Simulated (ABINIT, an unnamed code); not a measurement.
# Quasiparticle gap of LiCl (Fm-3m) in ABINIT, part 3 of 3

How does a plane-wave GW calculation on LiCl (Fm-3m) run from the first input to the gap?

ABINIT 10.8.3.22 (patched build); LDA and many-body steps on it, plane waves. Known limits of the many-body steps: not at the basis limit; coarse k mesh.

So far. Step 4 (Empty states on the mesh, 4×4×4 mesh, 176 bands): On this mesh the gap is 5.989 eV. Step 5 (Screening, 4×4×4 mesh, 160 bands, screening to 217.7 eV): Local fields lower ε∞ by 15 %. On a Γ-centred mesh this coarse the value itself is usually too large, while a short band sum pulls it down.

The database entry behind the starting cell differs from later determinations by our own check (0.1 to 0.3 % short, probably kX units), so it need not match the best structure at ambient conditions.

### Step 6. Self-energy, 4×4×4 mesh, 160 bands, screening to 217.7 eV

The self-energy is evaluated for the states that the input lists, and the levels follow from it, in one-shot runs by the linearised quasiparticle equation.

This step: G0W0 on LDA, plane waves, norm-conserving pseudopotentials.

File run.abi:

```
acell 3*1.0 Angstrom
rprim 
  0.000000000000 2.564770000000 2.564770000000
  2.564770000000 0.000000000000 2.564770000000
  2.564770000000 2.564770000000 -0.000000000000
ntypat 2
znucl 3 17
natom 2
typat 1 2
xred 
  0.000000000000 0.000000000000 0.000000000000
  0.500000000000 0.500000000000 0.500000000000
pp_dirpath "pseudos"
pseudos "Li.upf, Cl.upf"
ecut 33
ngkpt 4 4 4
nshiftk 1
shiftk 0 0 0
kptopt 1
chksymbreak 0
istwfk *1
occopt 1
irdwfk 1
optdriver 4
nband 160
gwcalctyp 0
ecutsigx 33
symsigma 1
nkptgw 1
kptgw 
  0.0000000000 0.0000000000 0.0000000000
bdgw 
  3 9
ecuteps 8
irdscr 1
ppmodel 1
indata_prefix "in"
outdata_prefix "out"
tmpdata_prefix "tmp"
```

Run with:

```console
> abinit run.abi > log
```

Numbers of over 12 decimals in the logs are rounded to 6 here.

What it wrote:

```text
.Version 10.8.3.22 of ABINIT. v10.8.2 released Aug 2026.

 Symmetries : space group Fm -3 m (#225); Bravais cF (face-center cubic)
[... echo of the input left out ...]
== DATASET  1 ==================================================================
-   mpi_nproc: 1, omp_nthreads: -1 (-1 if OMP is not activated)

--- !DatasetInfo
iteration_state: {dtset: 1, }
dimensions: {natom: 2, nkpt: 8, mband: 160, nsppol: 1, nspinor: 1, nspden: 1, mpw: 2085, }
cutoff_energies: {ecut:  33.0, pawecutdg:  -1.0, }
electrons: {nelect:   1.00000000E+01, charge:   0.00000000E+00, occopt:   1.00000000E+00, tsmear:   1.00000000E-02, }

 SIGMA: Calculation of the GW corrections

 Based on a program developped by R.W. Godby, V. Olevano, G. Onida, and L. Reining.
 Incorporated in ABINIT by V. Olevano, G.-M. Rignanese, and M. Torrent.
.Using double precision arithmetic ; gwpc =  8

[... cell and pseudopotentials left out ...]
--------------------------------------------------------------------------------

 ==== K-mesh for the wavefunctions ====
 Number of points in the irreducible wedge :     8
[... list of points left out ...]
 Together with 48 symmetry operations and time-reversal symmetry
 yields    64 points in the full Brillouin Zone.

 ==== Q-mesh for screening function ====
 Number of points in the irreducible wedge :     8
[... list of points left out ...]
 Together with 48 symmetry operations and time-reversal symmetry
 yields    64 points in the full Brillouin Zone.

 vcoul_init : cutoff-mode = AUXILIARY_FUNCTION
 q-points for optical limit:   1
     1)      0.000010    0.000020    0.000030
 setmesh: FFT mesh size selected  =    36x   36x   36
          total number of points  =        46656

 Number of electrons calculated from density =   10.0000; Expected =   10.0000
 average of density, n =  0.043917
 r_s =    1.7583
 omega_plasma =   20.2148 [eV]

 === KS Band Gaps ===
  >>>> For spin  1
   Minimum direct gap =   5.9890 [eV], located at k-point      :   0.0000  0.0000  0.0000
   Fundamental gap    =   5.9890 [eV], Top of valence bands at :   0.0000  0.0000  0.0000
                                       Bottom of conduction at :   0.0000  0.0000  0.0000
 SIGMA fundamental parameters:
 PLASMON POLE MODEL  1
 number of plane-waves for SigmaX                 2085
 number of plane-waves for SigmaC and W            259
 number of plane-waves for wavefunctions          2085
 number of bands                                   160
 number of independent spin polarizations            1
 number of spinorial components                      1
 number of k-points in IBZ                           8
 number of q-points in IBZ                           8
 number of symmetry operations                      48
 number of k-points in BZ                           64
 number of q-points in BZ                           64
 number of frequencies for dSigma/dE                 9
 frequency step for dSigma/dE [eV]                0.25
 number of omega for Sigma on real axis              0
 max omega for Sigma on real axis  [eV]           0.00
 zcut for avoiding poles [eV]                     0.10

 EPSILON^-1 parameters (SCR file):
 dimension of the eps^-1 matrix on file            259
 dimension of the eps^-1 matrix used               259
 number of plane-waves for wavefunctions          2085
 number of bands                                   160
 number of q-points in IBZ                           8
 number of frequencies                               2
 number of real frequencies                          1
 number of imag frequencies                          1

 matrix elements of self-energy operator (all in [eV])

 Perturbative Calculation

--- !SelfEnergy_ee
iteration_state: {dtset: 1, }
kpoint     : [   0.000,    0.000,    0.000, ]
spin       : 1
KS_gap     :    5.989
QP_gap     :    8.987
Delta_QP_KS:    2.998
data: !SigmaeeData |
     Band     E0 <VxcDFT>   SigX SigC(E0)      Z dSigC/dE  Sig(E)    E-E0       E
        3   0.082 -14.528 -18.906   1.915   0.798  -0.252 -16.494  -1.966  -1.884
        4   0.082 -14.528 -18.906   1.915   0.798  -0.252 -16.494  -1.966  -1.884
        5   0.082 -14.528 -18.906   1.915   0.798  -0.252 -16.494  -1.966  -1.884
        6   6.071  -9.728  -4.830  -3.672   0.842  -0.188  -8.696   1.032   7.103
        7  11.664  -9.876  -4.327  -3.898   0.830  -0.205  -8.505   1.371  13.035
        8  11.664  -9.876  -4.327  -3.898   0.830  -0.205  -8.505   1.371  13.035
        9  11.664  -9.876  -4.327  -3.898   0.830  -0.205  -8.505   1.371  13.035

== END DATASET(S) ==============================================================
================================================================================

 -outvars: echo values of variables after computation  --------
           etotal      0.0000000000E+00
            nband         160
             nkpt           8
          spgroup         225
 [... the other variables as echoed above ...]

 Calculation completed.
```

Numbers from this step:

```yaml
g0w0_gap_on_the_points_computed: 8.987 eV
starting_gap_on_the_mesh: 5.989 eV
k_of_the_valence_top: 0, 0, 0
k_of_the_conduction_bottom: 0, 0, 0
z_at_the_valence_top: 0.798
z_at_the_conduction_bottom: 0.842
least_direct_g0w0_gap_on_the_computed_points: 8.987 eV
```

The gap on the mesh goes from 5.99 eV to 8.99 eV, a correction of +3.00 eV.

Limits: finite bands, cutoff and mesh; coarse k mesh. v1 is the top filled band, c1 the lowest empty one. The levels before and after the correction (eV, zero at the valence-band top of each column):

|  | conduction bottom | valence top |
| --- | --- | --- |
| Kohn-Sham | 5.99 | 0.00 |
| G0W0 | 8.99 | 0.00 |

|  | level | energy (eV) |
| --- | --- | --- |
| Kohn-Sham | Γ v3-v1 | 0.000 |
| Kohn-Sham | Γ c1 | 5.989 |
| Kohn-Sham | Γ c2-c4 | 11.582 |
| G0W0 | Γ v3-v1 | 0.000 |
| G0W0 | Γ c1 | 8.987 |
| G0W0 | Γ c2-c4 | 14.919 |

### Step 8. Results

* LDA gap: 5.99 eV, indirect (only 4 meV under the direct gap)
* G0W0 gap on the mesh: 8.99 eV
* GW settings: 4×4×4 mesh, 160 bands, screening to 217.7 eV, Godby-Needs plasmon pole
* known limits: not at the basis limit; coarse k mesh

What this shows: G0W0 moves the gap on the mesh from 5.99 eV to 8.99 eV (+3.00 eV), with Z of 0.80 and 0.84 at the edges. Local fields lower the RPA ε∞ on this mesh from 3.51 to 3.00; a Γ-centred mesh this coarse tends to raise both, most where the direct gap is narrow, while a short band sum lowers them. Only 1 of the mesh's irreducible points was corrected, so a valley elsewhere could overtake. Bands and cutoff are finite, so the gap is not at the basis limit. The miss can reach some tenths of an eV and take either sign; the mesh is an error of its own. In the G0W0 run levels were corrected at 1 k point alone, so a gap called «on the mesh» is the least over those, and an edge elsewhere would be missed. The 4×4×4 mesh is coarse for this cell, which bears on the long-range parts of exchange and screening.

[Paths, hosts, dates, memory and timing lines, banners, echoed tables and standing remarks are left out of the program output.]

[Logs are printed without paths, hosts, clocks, repeated set-up lines and the standing remarks that a program may print on its own settings, such as how far it seeks lower states.]

[Runs of the session that timed out or met a known fault of the program may be left out.]

[Hosts, paths, dates, database ids (printed as entryN), source tags and the programs' standing remarks are cut or masked in the printed files.]

[G0W0 gaps are taken among the corrected bands and points alone; a level outside them can change the order at an edge.]

[Where the unnamed code stands beside ABINIT at settings called matched, ABINIT's density can come from a denser mesh and the files from another edition; pairs whose starting gaps differed by over 0.03 eV were left out, so agreement reads better than it is.]
